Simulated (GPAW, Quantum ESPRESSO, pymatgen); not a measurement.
**ZrV2: a ladder of relaxations against experiment**

The experiment: a structure determination of ZrV2 (Physics of Metals and Metallography 46 52 1978; from the Crystallography Open Database) gives coordinates of symmetry Fd-3m and, in the standard setting, a = 7.4300 Å; the temperature isn't stated. Of 3 other database entries left by a screen for date, conditions and known doubts (one for each paper, copies merged, outliers from papers on other subjects dropped), 3 agree within 0.3 % on the edges; their volumes differ by -0.4 to +0.8 %. The edges are given to two decimals, so volume errors under about 0.2 % aren't resolved. The runs start from another database entry of the same phase, one of these (a = 7.4500 Å). The calculations give a static lattice, without the thermal and zero-point expansion that the measured cell holds, so a cell somewhat smaller than measured can be the better one. How near does each level of theory come, and at what cost?

Program: Quantum ESPRESSO 7.5. Level of theory: plane-wave DFT, scalar-relativistic, without spin-orbit coupling; levels PBEsol, LDA, vdW-DF-cx, rVV10, rev-vdW-DF2 and PBEsol-D3(BJ), program as each step says. Results are calculated unless marked as measured.

## 1. The structure

Symmetry: Fd-3m, No. 227, cubic system. The conventional cell has a = 7.450 Å, b = 7.450 Å, c = 7.450 Å, α = 90.00°, β = 90.00°, γ = 90.00°. Nearest to Zr lie 12 V at 3.09 Å and 4 Zr at 3.23 Å. V has 6 V at 2.63 Å and 6 Zr at 3.09 Å nearest. Farther neighbours are not listed.

## 2. PBEsol, the base run (Quantum ESPRESSO, GBRV 1.5 ultrasoft)

PBEsol is the base level; it sets the cell against which the other runs are read. The cutoff is 544 eV.

The input, pw.in:

```
&control
  calculation = 'vc-relax'
  pseudo_dir = './'
  outdir = './tmp'
  disk_io = 'none'
  tstress = .true.
  tprnfor = .true.
  forc_conv_thr = 3.89e-04
  etot_conv_thr = 1.0e-4
  nstep = 60
/
&system
  ibrav = 0
  nat = 6
  ntyp = 2
  ecutwfc = 40
  ecutrho = 240
  occupations = 'smearing'
  smearing = 'fd'
  degauss = 0.00367
  nspin = 2
  starting_magnetization(2) = 0.40
/
&electrons
  conv_thr = 3.0e-08
  mixing_beta = 0.4
  electron_maxstep = 120
/
&ions
/
&cell
  press_conv_thr = 0.15
/
ATOMIC_SPECIES
  Zr 91.224 zr_pbesol_v1.uspp.F.UPF
  V 50.941 v_pbesol_v1.4.uspp.F.UPF
CELL_PARAMETERS angstrom
  0.00000000 3.72500000 3.72500000
  3.72500000 0.00000000 3.72500000
  3.72500000 3.72500000 0.00000000
ATOMIC_POSITIONS crystal
  Zr 0.00000000 0.00000000 0.00000000
  Zr 0.25000000 0.25000000 0.25000000
  V 0.62500000 0.62500000 0.62500000
  V 0.12500000 0.62500000 0.62500000
  V 0.62500000 0.62500000 0.12500000
  V 0.62500000 0.12500000 0.62500000
K_POINTS automatic
  8 8 8 0 0 0
```

Launch:

```sh
$ OMP_NUM_THREADS=1 mpirun -n 8 pw.x -nk 8 -in pw.in > pw.x.log
```

What it wrote:

```text
Program PWSCF v.7.5 starts

     This program is part of the open-source Quantum ESPRESSO suite
     for quantum simulation of materials; please cite
         "P. Giannozzi et al., J. Phys.:Condens. Matter 21 395502 (2009);
         "P. Giannozzi et al., J. Phys.:Condens. Matter 29 465901 (2017);
         "P. Giannozzi et al., J. Chem. Phys. 152 154105 (2020);
          URL
     in publications or presentations arising from this work. More details at

     Parallel version (MPI & OpenMP), running on       8 processor cores
     Number of MPI processes:                 8
     Threads/MPI process:                     1

     MPI processes distributed on     1 nodes
     237790 MiB available memory on the printing compute node when the environment starts

     Current dimensions of program PWSCF are:
     Max number of different atomic species (ntypx) = 10
     Max number of k-points (npk) =  40000
     Max angular momentum in pseudopotentials (lmaxx) =  4
     Message from routine setup:
     using ibrav=0 with symmetry is DISCOURAGED, use correct ibrav instead

     K-points division:     npool     =       8
     Subspace diagonalization in iterative solution of the eigenvalue problem:
     a serial algorithm will be used

     G-vector sticks info
     --------------------
     sticks:   dense  smooth     PW     G-vecs:    dense   smooth      PW
     Sum        1639    1099    313                43895    23829    3839

     Using Slab Decomposition

     bravais-lattice index     =            0
     lattice parameter (alat)  =       9.9550  a.u.
     unit-cell volume          =     697.5983 (a.u.)^3
     number of atoms/cell      =            6
     number of atomic types    =            2
     number of electrons       =        76.00
     number of Kohn-Sham states=           46
     kinetic-energy cutoff     =      40.0000  Ry
     charge density cutoff     =     240.0000  Ry
     scf convergence threshold =      3.0E-08
     mixing beta               =       0.4000
     number of iterations used =            8  plain     mixing
     energy convergence thresh.=      1.0E-04
     force convergence thresh. =      3.9E-04
     press convergence thresh. =      1.5E-01
     Exchange-correlation= SLA  PW   PSX  PSC
                           (   1   4  10   8   0   0   0)
     nstep                     =           60

     celldm(1)=   9.954974  celldm(2)=   0.000000  celldm(3)=   0.000000
     celldm(4)=   0.000000  celldm(5)=   0.000000  celldm(6)=   0.000000

     crystal axes: (cart. coord. in units of alat)
               a(1) = (   0.000000   0.707107   0.707107 )
               a(2) = (   0.707107   0.000000   0.707107 )
               a(3) = (   0.707107   0.707107   0.000000 )

     reciprocal axes: (cart. coord. in units 2 pi/alat)
               b(1) = ( -0.707107  0.707107  0.707107 )
               b(2) = (  0.707107 -0.707107  0.707107 )
               b(3) = (  0.707107  0.707107 -0.707107 )

     PseudoPot. # 1 for Zr read from file:
     ./zr_pbesol_v1.uspp.F.UPF
     Pseudo is Ultrasoft + core correction, Zval = 12.0
     Generated by new atomic code, or converted to UPF format
     Using radial grid of  887 points,  6 beta functions with:
                l(1) =   0
                l(2) =   0
                l(3) =   1
                l(4) =   1
                l(5) =   2
                l(6) =   2
     Q(r) pseudized with  6 coefficients,  rinner =    1.200   1.200   1.200
                                                       1.200   1.200

     PseudoPot. # 2 for V  read from file:
     ./v_pbesol_v1.4.uspp.F.UPF
     Pseudo is Ultrasoft + core correction, Zval = 13.0
     Generated by new atomic code, or converted to UPF format
     Using radial grid of  853 points,  6 beta functions with:
                l(1) =   0
                l(2) =   0
                l(3) =   1
                l(4) =   1
[...]
Q(r) pseudized with  8 coefficients,  rinner =    1.100   1.100   1.100
                                                       1.100   1.100

     atomic species   valence    mass     pseudopotential
     Zr               12.00    91.22400     Zr( 1.00)
     V                13.00    50.94100     V ( 1.00)

     Starting magnetic structure
     atomic species   magnetization
     Zr              0.000
     V               0.400

     48 Sym. Ops., with inversion, found (24 have fractional translation)

   Cartesian axes

     site n.     atom                  positions (alat units)
         1        Zr     tau(   1) = (   0.0000000   0.0000000   0.0000000  )
         2        Zr     tau(   2) = (   0.3535534   0.3535534   0.3535534  )
         3        V      tau(   3) = (   0.8838835   0.8838835   0.8838835  )
         4        V      tau(   4) = (   0.8838835   0.5303301   0.5303301  )
         5        V      tau(   5) = (   0.5303301   0.5303301   0.8838835  )
         6        V      tau(   6) = (   0.5303301   0.8838835   0.5303301  )

     number of k points=    29  Fermi-Dirac smearing, width (Ry)=  0.0037
     [... k-point list left out ...]

     Dense  grid:    43895 G-vectors     FFT dimensions: (  60,  60,  60)

     Smooth grid:    23829 G-vectors     FFT dimensions: (  48,  48,  48)

[...]
atomic species   magnetization
     Zr              0.000
     V               0.000

     48 Sym. Ops., with inversion, found (24 have fractional translation)

   Cartesian axes

     site n.     atom                  positions (alat units)
         1        Zr     tau(   1) = (   0.0000000  -0.0000000   0.0000000  )
         2        Zr     tau(   2) = (   0.3443426   0.3443426   0.3443426  )
         3        V      tau(   3) = (   0.8608566   0.8608566   0.8608566  )
         4        V      tau(   4) = (   0.8608566   0.5165140   0.5165140  )
         5        V      tau(   5) = (   0.5165140   0.5165140   0.8608566  )
         6        V      tau(   6) = (   0.5165140   0.8608566   0.5165140  )

     number of k points=    29  Fermi-Dirac smearing, width (Ry)=  0.0037
     [... k-point list left out ...]

     Dense  grid:    40533 G-vectors     FFT dimensions: (  48,  48,  48)

     Smooth grid:    22123 G-vectors     FFT dimensions: (  40,  40,  40)

     Estimated max dynamical RAM per process >      85.90 MB

     Estimated total dynamical RAM >     548.67 MB

     Check: negative core charge=   -0.000008
     Generating pointlists ...

     Initial potential from superposition of free atoms

     starting charge      75.9915, renormalised to      76.0000

[...]
Starting wfcs are   66 randomized atomic wfcs

[...]
per-process dynamical memory:    67.1 Mb

     Self-consistent Calculation

[...]
c_bands:  2 eigenvalues not converged
     c_bands:  1 eigenvalues not converged
     c_bands:  2 eigenvalues not converged
     c_bands:  1 eigenvalues not converged
[...]
total energy              =    -778.17426619 Ry
[...]
iteration # 13     ecut=    40.00 Ry     beta= 0.40
     Davidson diagonalization with overlap
     ethr =  1.40E-09,  avg # of iterations =  4.8

[...]
total cpu time spent up to now is      216.6 secs

     total energy              =    -778.17426662 Ry
     estimated scf accuracy    <       0.00000002 Ry

     total magnetization       =    -0.00 Bohr mag/cell
     absolute magnetization    =     0.00 Bohr mag/cell

     iteration # 14     ecut=    40.00 Ry     beta= 0.40
     Davidson diagonalization with overlap
     ethr =  3.25E-11,  avg # of iterations =  4.0

[...]
total cpu time spent up to now is      218.6 secs

     total energy              =    -778.17426662 Ry
     estimated scf accuracy    <       0.00000001 Ry

     total magnetization       =    -0.00 Bohr mag/cell
     absolute magnetization    =     0.00 Bohr mag/cell

     iteration # 15     ecut=    40.00 Ry     beta= 0.40
     Davidson diagonalization with overlap
     ethr =  1.52E-11,  avg # of iterations =  2.8

     negative rho (up, down):  6.499E-02 6.499E-02

     total cpu time spent up to now is      220.4 secs

     total energy              =    -778.17426662 Ry
     estimated scf accuracy    <          2.5E-09 Ry

     total magnetization       =    -0.00 Bohr mag/cell
     absolute magnetization    =     0.00 Bohr mag/cell

     iteration # 16     ecut=    40.00 Ry     beta= 0.40
     Davidson diagonalization with overlap
     ethr =  3.30E-12,  avg # of iterations =  4.7

     negative rho (up, down):  6.499E-02 6.499E-02

     total cpu time spent up to now is      222.7 secs

     total energy              =    -778.17426662 Ry
     estimated scf accuracy    <          2.4E-09 Ry

     total magnetization       =    -0.00 Bohr mag/cell
     absolute magnetization    =     0.00 Bohr mag/cell

     iteration # 17     ecut=    40.00 Ry     beta= 0.40
     Davidson diagonalization with overlap
     ethr =  3.21E-12,  avg # of iterations =  1.6

     negative rho (up, down):  6.499E-02 6.499E-02

     Magnetic moment per site  (integrated on atomic sphere of radius R)
[...]
atom   2 (R=0.238)  charge= 10.0997  magn=  0.0000
     atom   3 (R=0.203)  charge= 11.3104  magn= -0.0000
     atom   4 (R=0.203)  charge= 11.3104  magn= -0.0000
     atom   5 (R=0.203)  charge= 11.3104  magn= -0.0000
     atom   6 (R=0.203)  charge= 11.3104  magn= -0.0000

     total cpu time spent up to now is      224.3 secs

     End of self-consistent calculation
     [... eigenvalues left out ...]
     the Fermi energy is    15.9280 ev

!    total energy              =    -778.17426662 Ry
     estimated scf accuracy    <          2.4E-10 Ry
     smearing contrib. (-TS)   =      -0.00684039 Ry
     internal energy E=F+TS    =    -778.16742623 Ry

     The total energy is F=E-TS. E is the sum of the following terms:
     one-electron contribution =    -246.13363022 Ry
     hartree contribution      =     158.42622360 Ry
     xc contribution           =    -113.32716342 Ry
     ewald contribution        =    -577.13285619 Ry

     total magnetization       =    -0.00 Bohr mag/cell
     absolute magnetization    =     0.00 Bohr mag/cell

     convergence has been achieved in  17 iterations

     negative rho (up, down):  6.499E-02 6.499E-02

     Forces acting on atoms (cartesian axes, Ry/au):

[...]
atom    2 type  1   force =    -0.00000000   -0.00000000    0.00000000
     atom    3 type  2   force =    -0.00000000    0.00000000   -0.00000000
     atom    4 type  2   force =    -0.00000000   -0.00000000    0.00000000
     atom    5 type  2   force =     0.00000000    0.00000000   -0.00000000
     atom    6 type  2   force =    -0.00000000   -0.00000000    0.00000000

     Total force =     0.000000     Total SCF correction =     0.000000

     Computing stress (Cartesian axis) and pressure

     negative rho (up, down):  6.499E-02 6.499E-02
          total   stress  (Ry/bohr**3)                   (kbar)     P=        0.07
   0.00000051  -0.00000000  -0.00000000            0.07       -0.00       -0.00
  -0.00000000   0.00000051  -0.00000000           -0.00        0.07       -0.00
  -0.00000000  -0.00000000   0.00000051           -0.00       -0.00        0.07

     Message from routine punch:
     Nothing written, as per user request (disk_io='none')

     [... timings left out ...]
=------------------------------------------------------------------------------=
   JOB DONE.
=------------------------------------------------------------------------------=
```

Wall time 3.8 min (8 MPI ranks of Arm Neoverse V2, shared host); peak memory 1.1 GiB; 30 min of CPU time.

Step by step:

```
step  energy less that of the first step (eV)  largest force (eV/Å)  volume (Å³)
   1                                   0.0000                0.0000       103.37
   2                                  -0.2366                0.0000        98.07
   3                                  -0.2672                0.0000        95.22
   4                                  -0.2676                0.0000        95.51
   5                                  -0.2676                0.0000        95.50
   6                                  -0.2666                0.0000        95.50
```

```
conventional cell, symmetrised  before  after  change
                         a (Å)   7.450  7.256  -2.6 %
                         b (Å)   7.450  7.256  -2.6 %
                         c (Å)   7.450  7.256  -2.6 %
              volume (Å³/atom)   17.23  15.92  -7.6 %
```

Final coordinates:

```
CELL_PARAMETERS angstrom
0.00000 3.62796 3.62796
3.62796 0.00000 3.62796
3.62796 3.62796 0.00000
ATOMIC_POSITIONS crystal
Zr 0.00000 0.00000 0.00000
Zr 0.25000 0.25000 0.25000
V 0.62500 0.62500 0.62500
V 0.12500 0.62500 0.62500
V 0.62500 0.62500 0.12500
V 0.62500 0.12500 0.62500
```

Quantum ESPRESSO ends a cell relaxation with one calculation on a basis chosen anew, whose energy isn't comparable with those of the walk. The program keeps the symmetry of the start, so no distortion to lower symmetry was tested.

Conventional cell: a = 7.2559 Å (-2.34 %); volume 15.917 Å³ an atom; the starting moments died out.

PBEsol: volume error -6.9 %.

## 3. LDA

The local density approximation comes next; it usually gives cells that are too small.

Edit pw.in of step 2 so:

```diff
@@ -34,4 +34,4 @@
 ATOMIC_SPECIES
-  Zr 91.224 zr_pbesol_v1.uspp.F.UPF
-  V 50.941 v_pbesol_v1.4.uspp.F.UPF
+  Zr 91.224 zr_lda_v1.uspp.F.UPF
+  V 50.941 v_lda_v1.4.uspp.F.UPF
 CELL_PARAMETERS angstrom
```

What it wrote:

```text
[banner, memory and clock lines left out]
Program PWSCF v.7.5 starts

          URL

     Message from routine setup:
     using ibrav=0 with symmetry is DISCOURAGED, use correct ibrav instead

     G-vector sticks info

     bravais-lattice index     =            0
     lattice parameter (alat)  =       9.9550  a.u.
     unit-cell volume          =     697.5983 (a.u.)^3
     number of atoms/cell      =            6
[...]
Computing stress (Cartesian axis) and pressure

     negative rho (up, down):  6.378E-02 6.378E-02
          total   stress  (Ry/bohr**3)                   (kbar)     P=        0.19
[...]
0.00000000   0.00000128   0.00000000            0.00        0.19        0.00
   0.00000000   0.00000000   0.00000128            0.00        0.00        0.19

     Message from routine punch:
     Nothing written, as per user request (disk_io='none')

     [... timings left out ...]
[key lines of the parts left out:]
!    total energy              =    -778.89989869 Ry
total magnetization       =    -0.00 Bohr mag/cell
the Fermi energy is    16.3662 ev
convergence has been achieved in  19 iterations
```

Run time: 3 min. Hardware: 8 MPI ranks; peak memory 1 GiB; 24 min of CPU time.

Conventional cell: a = 7.1806 Å (-3.36 %); volume 15.426 Å³ an atom; the starting moments died out.

LDA: volume error -9.7 %, against -6.9 % for PBEsol; the edges move by 1.04 % at most.

## 4. vdW-DF-cx

vdW-DF-cx is a nonlocal functional that holds dispersion in the density itself; it runs on the PBE potentials.

Edit pw.in of step 3 so:

```diff
@@ -20,2 +20,3 @@
   degauss = 0.00367
+  input_dft = 'vdw-df-cx'
   nspin = 2
@@ -34,4 +35,4 @@
 ATOMIC_SPECIES
-  Zr 91.224 zr_lda_v1.uspp.F.UPF
-  V 50.941 v_lda_v1.4.uspp.F.UPF
+  Zr 91.224 zr_pbe_v1.uspp.F.UPF
+  V 50.941 v_pbe_v1.4.uspp.F.UPF
 CELL_PARAMETERS angstrom
```

What it wrote:

```text
[banner, memory and clock lines left out]
Program PWSCF v.7.5 starts

          URL

     IMPORTANT: XC functional enforced from input :
     Exchange-correlation= VDW-DF-CX
                           (   1   4  27   0   1   0   0)
     Any further DFT definition will be discarded
     Please, verify this is what you really want

     Message from routine setup:
[...]
[... timings left out ...]
Note: The following floating-point exceptions are signalling: IEEE_UNDERFLOW_FLAG
Note: The following floating-point exceptions are signalling: IEEE_UNDERFLOW_FLAG
Note: The following floating-point exceptions are signalling: IEEE_UNDERFLOW_FLAG
[...]
Note: The following floating-point exceptions are signalling: IEEE_UNDERFLOW_FLAG
Note: The following floating-point exceptions are signalling: IEEE_UNDERFLOW_FLAG
[key lines of the parts left out:]
!    total energy              =    -778.27783512 Ry
total magnetization       =     0.00 Bohr mag/cell
the Fermi energy is    15.9114 ev
convergence has been achieved in  18 iterations
```

The job ended after 4.4 min (8 MPI ranks; peak memory 2.2 GiB; 35 min of CPU time).

Conventional cell: a = 7.2634 Å (-2.24 %); volume 15.967 Å³ an atom; the starting moments died out.

vdW-DF-cx: volume error -6.6 %, against -6.9 % for PBEsol; the edges move by 0.10 % at most.

## 5. PBEsol, fixed cell

Holding the starting cell shows how hard the functional pushes on it.

Edit pw.in of step 4 so:

```diff
@@ -1,3 +1,3 @@
 &control
-  calculation = 'vc-relax'
+  calculation = 'relax'
   pseudo_dir = './'
@@ -20,3 +20,2 @@
   degauss = 0.00367
-  input_dft = 'vdw-df-cx'
   nspin = 2
@@ -31,8 +30,5 @@
 /
-&cell
-  press_conv_thr = 0.15
-/
 ATOMIC_SPECIES
-  Zr 91.224 zr_pbe_v1.uspp.F.UPF
-  V 50.941 v_pbe_v1.4.uspp.F.UPF
+  Zr 91.224 zr_pbesol_v1.uspp.F.UPF
+  V 50.941 v_pbesol_v1.4.uspp.F.UPF
 CELL_PARAMETERS angstrom
```

What it wrote:

```text
[banner, memory and clock lines left out]
Program PWSCF v.7.5 starts

          URL

     Message from routine setup:
     using ibrav=0 with symmetry is DISCOURAGED, use correct ibrav instead

     G-vector sticks info

     bravais-lattice index     =            0
     lattice parameter (alat)  =       9.9550  a.u.
     unit-cell volume          =     697.5983 (a.u.)^3
     number of atoms/cell      =            6
[...]
Zr               0.2500000000        0.2500000000        0.2500000000
V                0.6250000000        0.6250000000        0.6250000000
V                0.1250000000        0.6250000000        0.6250000000
V                0.6250000000        0.6250000000        0.1250000000
V                0.6250000000        0.1250000000        0.6250000000
End final coordinates

     Message from routine punch:
     Nothing written, as per user request (disk_io='none')

     [... timings left out ...]
[key lines of the parts left out:]
!    total energy              =    -778.15467473 Ry
total magnetization       =     0.00 Bohr mag/cell
the Fermi energy is    14.4936 ev
convergence has been achieved in  27 iterations
```

Run time: 76 s. Hardware: 8 MPI ranks; peak memory 1 GiB.

Fixed cell: the pressure is -10.2 GPa, so this level wants a smaller cell.

(Part 1 of 2 ends here.)

[Logs are printed without paths, hosts, clocks, repeated set-up lines and the standing remarks that a program may print on its own settings, such as how far it seeks lower states.]

[Hosts, paths, dates, database ids (printed as entryN), source tags and the programs' standing remarks are cut or masked in the printed files.]

[Quantum ESPRESSO's closing line is left out.]
